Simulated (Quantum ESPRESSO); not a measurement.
**Mn2Sb: parallel and opposed starts**

A self-consistent run ends on one state, which hangs on the start. Several orders of Mn2Sb are started in Quantum ESPRESSO and their energies compared.

Main program and level: Quantum ESPRESSO 7.5; PBEsol; plane waves with GBRV 1.5 PBEsol potentials, no spin-orbit coupling.

### 1. Set-up

It takes space group P4/nmm (No. 129, tetragonal). The conventional cell has a = 4.078 Å, b = 4.078 Å, c = 6.557 Å, α = 90.00°, β = 90.00°, γ = 90.00°. Nearest to Mn lie 4 Sb at 2.74 Å and 8 Mn at 2.79 to 2.88 Å. Mn has 4 Mn at 2.79 Å and 5 Sb at 2.83 to 2.88 Å nearest. Nearest to Sb lie 9 Mn at 2.74 to 2.88 Å. Farther neighbours are not listed.

The cell comes from the Crystallography Open Database.

### 2. Start 1: ferro ++++

The signs are those of the starting moments on the seeded atoms, the atoms that are given a moment.

Input file pw.in:

```
&CONTROL
  calculation = 'scf'
  prefix = 'pwscf'
  outdir = './tmp'
  pseudo_dir = './pseudo'
  disk_io = 'nowf'
/
&SYSTEM
  ibrav = 0
  celldm(1) = 8
  nat = 6
  ntyp = 2
  ecutwfc = 40
  ecutrho = 280
  nbnd = 64
  occupations = 'smearing'
  smearing = 'fd'
  degauss = 0.0110248
  nspin = 2
  starting_magnetization(1) = 0.2333
  starting_magnetization(2) = 0
/
&ELECTRONS
  conv_thr = 1.2d-08
  electron_maxstep = 150
  mixing_beta = 0.3
/
ATOMIC_SPECIES
Mn     54.9380 mn_pbesol_v1.5.uspp.F.UPF
Sb    121.7600 sb_pbesol_v1.4.uspp.F.UPF
CELL_PARAMETERS alat
   0.9632878920280    0.0000000000000    0.0000000000000
   0.0000000000000    0.9632878920280    0.0000000000000
   0.0000000000000    0.0000000000000    1.5488667748964
ATOMIC_POSITIONS crystal
Mn      0.0000000000    0.0000000000    0.0000000000
Mn      0.5000000000    0.5000000000    0.0000000000
Mn      0.5000000000    0.0000000000    0.2897000000
Mn      0.0000000000    0.5000000000    0.7103000000
Sb      0.5000000000    0.0000000000    0.7207000000
Sb      0.0000000000    0.5000000000    0.2793000000
K_POINTS automatic
10 10 6 0 0 0
```

On the command line:

```console
$ OMP_NUM_THREADS=1 mpirun -n 4 pw.x -nk 4 -in pw.in > pw.out
```

What it wrote:

```text
Program PWSCF v.7.5 starts

     Message from routine setup:
     using ibrav=0 with symmetry is DISCOURAGED, use correct ibrav instead

     K-points division:     npool     =       4
     Subspace diagonalization in iterative solution of the eigenvalue problem:

     G-vector sticks info
     --------------------
     sticks:   dense  smooth     PW     G-vecs:    dense   smooth      PW
     Sum        1321     749    225                58185    25189    4195

     Using Slab Decomposition

     bravais-lattice index     =            0
     lattice parameter (alat)  =       8.0000  a.u.
     unit-cell volume          =     735.8617 (a.u.)^3
     number of atoms/cell      =            6
     number of atomic types    =            2
     number of electrons       =        90.00
     number of Kohn-Sham states=           64
     kinetic-energy cutoff     =      40.0000  Ry
     charge density cutoff     =     280.0000  Ry
     scf convergence threshold =      1.2E-08
     mixing beta               =       0.3000
     number of iterations used =            8  plain     mixing
     Exchange-correlation= SLA  PW   PSX  PSC
                           (   1   4  10   8   0   0   0)

     celldm(1)=   8.000000  celldm(2)=   0.000000  celldm(3)=   0.000000
     celldm(4)=   0.000000  celldm(5)=   0.000000  celldm(6)=   0.000000

     crystal axes: (cart. coord. in units of alat)
               a(1) = (   0.963288   0.000000   0.000000 )
               a(2) = (   0.000000   0.963288   0.000000 )
               a(3) = (   0.000000   0.000000   1.548867 )

     reciprocal axes: (cart. coord. in units 2 pi/alat)
               b(1) = (  1.038111  0.000000  0.000000 )
               b(2) = (  0.000000  1.038111  0.000000 )
               b(3) = (  0.000000  0.000000  0.645633 )

     PseudoPot. # 1 for Mn read from file:
     mn_pbesol_v1.5.uspp.F.UPF
     Pseudo is Ultrasoft + core correction, Zval = 15.0
     Generated by new atomic code, or converted to UPF format
     Using radial grid of  859 points,  6 beta functions with:
                l(1) =   0
                l(2) =   0
                l(3) =   1
                l(4) =   1
                l(5) =   2
                l(6) =   2
     Q(r) pseudized with  8 coefficients,  rinner =    0.950   0.950   0.950
                                                       0.950   0.950

     PseudoPot. # 2 for Sb read from file:
     sb_pbesol_v1.4.uspp.F.UPF
     Pseudo is Ultrasoft + core correction, Zval = 15.0
     Generated by new atomic code, or converted to UPF format
     Using radial grid of  891 points,  6 beta functions with:
                l(1) =   0
                l(2) =   0
                l(3) =   1
                l(4) =   1
                l(5) =   2
                l(6) =   2
     Q(r) pseudized with  8 coefficients,  rinner =    1.350   1.350   1.350
                                                       1.350   1.350

     atomic species   valence    mass     pseudopotential
     Mn               15.00    54.93800     Mn( 1.00)
     Sb               15.00   121.76000     Sb( 1.00)

     Starting magnetic structure
     atomic species   magnetization
     Mn              0.233
     Sb              0.000

     16 Sym. Ops., with inversion, found ( 8 have fractional translation)

   Cartesian axes

     site n.     atom                  positions (alat units)
         1        Mn     tau(   1) = (   0.0000000   0.0000000   0.0000000  )
         2        Mn     tau(   2) = (   0.4816439   0.4816439   0.0000000  )
         3        Mn     tau(   3) = (   0.4816439   0.0000000   0.4487067  )
         4        Mn     tau(   4) = (   0.0000000   0.4816439   1.1001601  )
         5        Sb     tau(   5) = (   0.4816439   0.0000000   1.1162683  )
         6        Sb     tau(   6) = (   0.0000000   0.4816439   0.4325985  )

     number of k points=    84  Fermi-Dirac smearing, width (Ry)=  0.0110
                       cart. coord. in units 2pi/alat
        k(    1) = (   0.0000000   0.0000000   0.0000000), wk =   0.0016667
        k(    2) = (   0.0000000   0.0000000   0.1076056), wk =   0.0033333
        k(    3) = (   0.0000000   0.0000000   0.2152111), wk =   0.0033333
        k(    4) = (   0.0000000   0.0000000  -0.3228167), wk =   0.0016667
        k(    5) = (   0.0000000   0.1038111   0.0000000), wk =   0.0066667
        [... 79 further k-points ...]

     Dense  grid:    58185 G-vectors     FFT dimensions: (  48,  48,  72)

     Smooth grid:    25189 G-vectors     FFT dimensions: (  32,  32,  50)

     Check: negative core charge=   -0.000042
     Generating pointlists ...
     new r_m :   0.2671 (alat units)  2.1364 (a.u.) for type    1
     new r_m :   0.2671 (alat units)  2.1364 (a.u.) for type    2

     Initial potential from superposition of free atoms

     starting charge      85.9997, renormalised to      90.0000
     Starting wfcs are   70 randomized atomic wfcs

     Self-consistent Calculation

     iteration #  1     ecut=    40.00 Ry     beta= 0.30
     Davidson diagonalization with overlap
     ethr =  1.00E-02,  avg # of iterations =  4.2

     total energy              =   -1209.57320340 Ry
     estimated scf accuracy    <      14.76531330 Ry

     total magnetization       =     8.35 Bohr mag/cell
     absolute magnetization    =     8.60 Bohr mag/cell

     iteration #  2     ecut=    40.00 Ry     beta= 0.30
     Davidson diagonalization with overlap
     ethr =  1.00E-02,  avg # of iterations =  2.9

     total energy              =   -1209.21351591 Ry
     estimated scf accuracy    <      35.71262231 Ry

     total magnetization       =     8.10 Bohr mag/cell
     absolute magnetization    =     8.24 Bohr mag/cell

     iteration #  3     ecut=    40.00 Ry     beta= 0.30
     Davidson diagonalization with overlap
     ethr =  1.00E-02,  avg # of iterations =  2.0

     total energy              =   -1211.47184208 Ry
     estimated scf accuracy    <      46.71831547 Ry

     total magnetization       =     2.70 Bohr mag/cell
     absolute magnetization    =     2.90 Bohr mag/cell

     [... further iterations left out ...]

     iteration # 15     ecut=    40.00 Ry     beta= 0.30
     Davidson diagonalization with overlap
     ethr =  8.69E-09,  avg # of iterations =  2.4

     negative rho (up, down):  0.000E+00 8.303E-05

     total energy              =   -1213.43451069 Ry
     estimated scf accuracy    <       0.00000027 Ry

     total magnetization       =    12.76 Bohr mag/cell
     absolute magnetization    =    13.43 Bohr mag/cell

     iteration # 16     ecut=    40.00 Ry     beta= 0.30
     Davidson diagonalization with overlap
     ethr =  2.97E-10,  avg # of iterations =  2.9

     negative rho (up, down):  0.000E+00 8.280E-05

     total energy              =   -1213.43451117 Ry
     estimated scf accuracy    <       0.00000006 Ry

     total magnetization       =    12.76 Bohr mag/cell
     absolute magnetization    =    13.43 Bohr mag/cell

     iteration # 17     ecut=    40.00 Ry     beta= 0.30
     Davidson diagonalization with overlap
     ethr =  7.15E-11,  avg # of iterations =  2.0

     negative rho (up, down):  0.000E+00 8.271E-05

     total energy              =   -1213.43451120 Ry
     estimated scf accuracy    <       0.00000001 Ry

     total magnetization       =    12.76 Bohr mag/cell
     absolute magnetization    =    13.43 Bohr mag/cell

     iteration # 18     ecut=    40.00 Ry     beta= 0.30
     Davidson diagonalization with overlap
     ethr =  1.36E-11,  avg # of iterations =  2.0

     negative rho (up, down):  0.000E+00 8.260E-05

     Magnetic moment per site  (integrated on atomic sphere of radius R)
     atom   1 (R=0.267)  charge= 13.7422  magn=  2.7347
     atom   2 (R=0.267)  charge= 13.7422  magn=  2.7347
     atom   3 (R=0.267)  charge= 13.5858  magn=  3.5819
     atom   4 (R=0.267)  charge= 13.5858  magn=  3.5819
     atom   5 (R=0.267)  charge= 12.3674  magn= -0.0904
     atom   6 (R=0.267)  charge= 12.3674  magn= -0.0904

     End of self-consistent calculation

     Number of k-points >= 100: set verbosity='high' to print the bands.

     the Fermi energy is    13.5956 ev

!    total energy              =   -1213.43451121 Ry
     estimated scf accuracy    <          1.3E-09 Ry
     smearing contrib. (-TS)   =      -0.03151527 Ry
     internal energy E=F+TS    =   -1213.40299595 Ry

     The total energy is F=E-TS. E is the sum of the following terms:
     one-electron contribution =    -623.14084119 Ry
     hartree contribution      =     356.33240355 Ry
     xc contribution           =    -192.76375470 Ry
     ewald contribution        =    -753.83080361 Ry

     total magnetization       =    12.76 Bohr mag/cell
     absolute magnetization    =    13.43 Bohr mag/cell

     convergence has been achieved in  18 iterations

=------------------------------------------------------------------------------=
   JOB DONE.
=------------------------------------------------------------------------------=
```

Run time: 6.2 min. Hardware: 4 MPI ranks of Arm Neoverse V2, shared host; peak memory 0.93 GiB.

Spin moment in the atom's sphere by atom:

```csv
atom,spin moment in the atom's sphere (μB)
Mn1,2.73
Mn2,2.73
Mn3,3.58
Mn4,3.58
Sb5,-0.09
Sb6,-0.09
```

Numbers from this step:

| Quantity | Value |
| --- | --- |
| smearing term TS | 0.4288 eV |
| magnetization | 12.76 μB |
| absolute magnetization | 13.43 μB |
| final state | ferromagnetic |

### 3. Start 2: antiferro ++−−

Input file pw.in:

```
&CONTROL
  calculation = 'scf'
  prefix = 'pwscf'
  outdir = './tmp'
  pseudo_dir = './pseudo'
  disk_io = 'nowf'
/
&SYSTEM
  ibrav = 0
  celldm(1) = 8
  nat = 6
  ntyp = 3
  ecutwfc = 40
  ecutrho = 280
  nbnd = 57
  occupations = 'smearing'
  smearing = 'fd'
  degauss = 0.0110248
  nspin = 2
  starting_magnetization(1) = 0.2333
  starting_magnetization(2) = -0.2333
  starting_magnetization(3) = 0
/
&ELECTRONS
  conv_thr = 1.2d-08
  electron_maxstep = 150
  mixing_beta = 0.3
/
ATOMIC_SPECIES
Mn1    54.9380 mn_pbesol_v1.5.uspp.F.UPF
Mn2    54.9380 mn_pbesol_v1.5.uspp.F.UPF
Sb    121.7600 sb_pbesol_v1.4.uspp.F.UPF
CELL_PARAMETERS alat
   0.9632878920280    0.0000000000000    0.0000000000000
   0.0000000000000    0.9632878920280    0.0000000000000
   0.0000000000000    0.0000000000000    1.5488667748964
ATOMIC_POSITIONS crystal
Mn1     0.0000000000    0.0000000000    0.0000000000
Mn1     0.5000000000    0.5000000000    0.0000000000
Mn2     0.5000000000    0.0000000000    0.2897000000
Mn2     0.0000000000    0.5000000000    0.7103000000
Sb      0.5000000000    0.0000000000    0.7207000000
Sb      0.0000000000    0.5000000000    0.2793000000
K_POINTS automatic
10 10 6 0 0 0
```

What it wrote:

```text
[banner, memory and clock lines left out]
Program PWSCF v.7.5 starts

     Message from routine setup:
     using ibrav=0 with symmetry is DISCOURAGED, use correct ibrav instead

     bravais-lattice index     =            0
     lattice parameter (alat)  =       8.0000  a.u.
     unit-cell volume          =     735.8617 (a.u.)^3
     number of atoms/cell      =            6
     number of atomic types    =            3
     number of electrons       =        90.00
     number of Kohn-Sham states=           57
     kinetic-energy cutoff     =      40.0000  Ry
     charge density cutoff     =     280.0000  Ry
     scf convergence threshold =      1.2E-08
     mixing beta               =       0.3000
     number of iterations used =            8  plain     mixing
     Exchange-correlation= SLA  PW   PSX  PSC
                           (   1   4  10   8   0   0   0)

     celldm(1)=   8.000000  celldm(2)=   0.000000  celldm(3)=   0.000000
     celldm(4)=   0.000000  celldm(5)=   0.000000  celldm(6)=   0.000000

     crystal axes: (cart. coord. in units of alat)
               a(1) = (   0.963288   0.000000   0.000000 )
               a(2) = (   0.000000   0.963288   0.000000 )
               a(3) = (   0.000000   0.000000   1.548867 )

     reciprocal axes: (cart. coord. in units 2 pi/alat)
               b(1) = (  1.038111  0.000000  0.000000 )
               b(2) = (  0.000000  1.038111  0.000000 )
               b(3) = (  0.000000  0.000000  0.645633 )

     PseudoPot. # 1 for Mn read from file:
     mn_pbesol_v1.5.uspp.F.UPF
     Pseudo is Ultrasoft + core correction, Zval = 15.0

     PseudoPot. # 2 for Mn read from file:
     mn_pbesol_v1.5.uspp.F.UPF
     Pseudo is Ultrasoft + core correction, Zval = 15.0

     PseudoPot. # 3 for Sb read from file:
     sb_pbesol_v1.4.uspp.F.UPF
     Pseudo is Ultrasoft + core correction, Zval = 15.0

     atomic species   valence    mass     pseudopotential
     Mn1              15.00    54.93800     Mn( 1.00)
     Mn2              15.00    54.93800     Mn( 1.00)
     Sb               15.00   121.76000     Sb( 1.00)

     Starting magnetic structure
     atomic species   magnetization
     Mn1             0.233
     Mn2            -0.233
     Sb              0.000

     16 Sym. Ops., with inversion, found ( 8 have fractional translation)

   Cartesian axes

     site n.     atom                  positions (alat units)
         1        Mn1    tau(   1) = (   0.0000000   0.0000000   0.0000000  )
         2        Mn1    tau(   2) = (   0.4816439   0.4816439   0.0000000  )
         3        Mn2    tau(   3) = (   0.4816439   0.0000000   0.4487067  )
         4        Mn2    tau(   4) = (   0.0000000   0.4816439   1.1001601  )
         5        Sb     tau(   5) = (   0.4816439   0.0000000   1.1162683  )
         6        Sb     tau(   6) = (   0.0000000   0.4816439   0.4325985  )

     number of k points=    84  Fermi-Dirac smearing, width (Ry)=  0.0110
                       cart. coord. in units 2pi/alat
        k(    1) = (   0.0000000   0.0000000   0.0000000), wk =   0.0016667
        k(    2) = (   0.0000000   0.0000000   0.1076056), wk =   0.0033333
        k(    3) = (   0.0000000   0.0000000   0.2152111), wk =   0.0033333
        k(    4) = (   0.0000000   0.0000000  -0.3228167), wk =   0.0016667
        k(    5) = (   0.0000000   0.1038111   0.0000000), wk =   0.0066667
        [... 79 further k-points ...]

     Dense  grid:    58185 G-vectors     FFT dimensions: (  48,  48,  72)

     Smooth grid:    25189 G-vectors     FFT dimensions: (  32,  32,  50)

     Check: negative core charge=   -0.000042
     Generating pointlists ...
     new r_m :   0.2671 (alat units)  2.1364 (a.u.) for type    1
     new r_m :   0.2715 (alat units)  2.1723 (a.u.) for type    2
     new r_m :   0.2671 (alat units)  2.1364 (a.u.) for type    3

     Initial potential from superposition of free atoms

     starting charge      85.9997, renormalised to      90.0000
     Starting wfcs are   70 randomized atomic wfcs

     Self-consistent Calculation

     iteration #  1     ecut=    40.00 Ry     beta= 0.30
     Davidson diagonalization with overlap
     ethr =  1.00E-02,  avg # of iterations =  3.4

     total energy              =   -1209.90176484 Ry
     estimated scf accuracy    <      14.07272979 Ry

     total magnetization       =    -1.52 Bohr mag/cell
     absolute magnetization    =     9.90 Bohr mag/cell

     iteration #  2     ecut=    40.00 Ry     beta= 0.30
     Davidson diagonalization with overlap
     ethr =  1.00E-02,  avg # of iterations =  3.8

     total energy              =   -1209.25487889 Ry
     estimated scf accuracy    <      33.66322673 Ry

     total magnetization       =    -6.53 Bohr mag/cell
     absolute magnetization    =     8.25 Bohr mag/cell

     [... further iterations left out ...]

     iteration # 18     ecut=    40.00 Ry     beta= 0.30
     Davidson diagonalization with overlap
     ethr =  5.63E-11,  avg # of iterations =  3.2

     negative rho (up, down):  1.738E-04 0.000E+00

     total energy              =   -1213.46198223 Ry
     estimated scf accuracy    <       0.00000002 Ry

     total magnetization       =    -2.24 Bohr mag/cell
     absolute magnetization    =    13.71 Bohr mag/cell

     iteration # 19     ecut=    40.00 Ry     beta= 0.30
     Davidson diagonalization with overlap
     ethr =  2.71E-11,  avg # of iterations =  3.3

     negative rho (up, down):  1.737E-04 0.000E+00

     Magnetic moment per site  (integrated on atomic sphere of radius R)
     atom   1 (R=0.267)  charge= 13.7390  magn=  2.7306
     atom   2 (R=0.267)  charge= 13.7390  magn=  2.7306
     atom   3 (R=0.272)  charge= 13.6385  magn= -3.7331
     atom   4 (R=0.272)  charge= 13.6385  magn= -3.7331
     atom   5 (R=0.267)  charge= 12.3874  magn= -0.0193
     atom   6 (R=0.267)  charge= 12.3874  magn= -0.0193

     End of self-consistent calculation

     Number of k-points >= 100: set verbosity='high' to print the bands.

     the Fermi energy is    13.6552 ev

!    total energy              =   -1213.46198225 Ry
     estimated scf accuracy    <          1.8E-09 Ry
     smearing contrib. (-TS)   =      -0.02671584 Ry
     internal energy E=F+TS    =   -1213.43526641 Ry

     The total energy is F=E-TS. E is the sum of the following terms:
     one-electron contribution =    -622.72557362 Ry
     hartree contribution      =     355.87227910 Ry
     xc contribution           =    -192.75116828 Ry
     ewald contribution        =    -753.83080361 Ry

     total magnetization       =    -2.24 Bohr mag/cell
     absolute magnetization    =    13.71 Bohr mag/cell

     convergence has been achieved in  19 iterations
```

Elapsed: 4 min, on 4 MPI ranks; peak memory 0.99 GiB; 16 min of CPU time.

Spin moment in the atom's sphere by atom:

```csv
atom,spin moment in the atom's sphere (μB)
Mn1,2.73
Mn2,2.73
Mn3,-3.73
Mn4,-3.73
Sb5,-0.02
Sb6,-0.02
```

Read from the output:

```
smearing term TS       : 0.3635 eV
magnetization          : -2.237 μB
absolute magnetization : 13.71 μB
final state            : ferrimagnetic
```

(Part 1 of 2 ends here.)

[Logs and program files are shortened in this print: banners, set-up blocks, solver, clock and traceback lines can be left out without a mark of their own.]

[Logs are printed without paths, hosts, clocks, repeated set-up lines and the standing remarks that a program may print on its own settings, such as how far it seeks lower states.]

[Hosts, paths, dates, database ids (printed as entryN), source tags and the programs' standing remarks are cut or masked in the printed files.]

[Where a cell is said to come from a database of computed structures, the database is the Materials Project.]
